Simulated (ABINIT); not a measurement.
Planning a run of ABINIT 10.8.3 on PbI2 (P-3m1). The input:

```
acell 3*1.0 Angstrom
rprim 
  4.554999999978 0.000000000005 0.000000000000
  -2.277499999993 3.944745714217 0.000000000000
  0.000000000000 0.000000000000 6.977000000000
ntypat 2
znucl 82 53
natom 3
typat 1 2 2
xred 
  0.000000000000 0.000000000000 0.000000000000
  0.333333333333 0.666666666667 0.265000000000
  0.666666666667 0.333333333333 0.735000000000
pp_dirpath "pseudos"
pseudos "Pb.upf, I.upf"
ecut 34
ngkpt 3 3 2
nshiftk 1
shiftk 0 0 0
kptopt 1
chksymbreak 0
istwfk *1
occopt 1
irdwfk 1
optdriver 3
nband 152
ecuteps 3.9
inclvkb 2
awtr 1
symchi 1
gwcalctyp 10
mbpt_sciss 1.100 eV
nqptdm 1
qptdm 
  0 0 0
indata_prefix "in"
outdata_prefix "out"
tmpdata_prefix "tmp"
```

```sh
OMP_NUM_THREADS=1 mpirun -n 8 abinit run.abi > log
```

How long will it take on 8 MPI ranks of Intel Xeon at 2.60GHz (Ice Lake), shared host, and how much memory?

It took 24 s; on shared hardware allow 12 s to 48 s. Peak host memory was 2.3 GiB.

[Paths, hosts, dates, memory and timing lines, banners, echoed tables and standing remarks are left out of the program output.]

[Logs are printed without paths, hosts, clocks, repeated set-up lines and the standing remarks that a program may print on its own settings, such as how far it seeks lower states.]

[Runs of the session that timed out or met a known fault of the program may be left out.]

[Hosts, paths, dates, database ids (printed as entryN), source tags and the programs' standing remarks are cut or masked in the printed files.]

[G0W0 gaps are taken among the corrected bands and points alone; a level outside them can change the order at an edge.]

[Where the unnamed code stands beside ABINIT at settings called matched, ABINIT's density can come from a denser mesh and the files from another edition; pairs whose starting gaps differed by over 0.03 eV were left out, so agreement reads better than it is.]
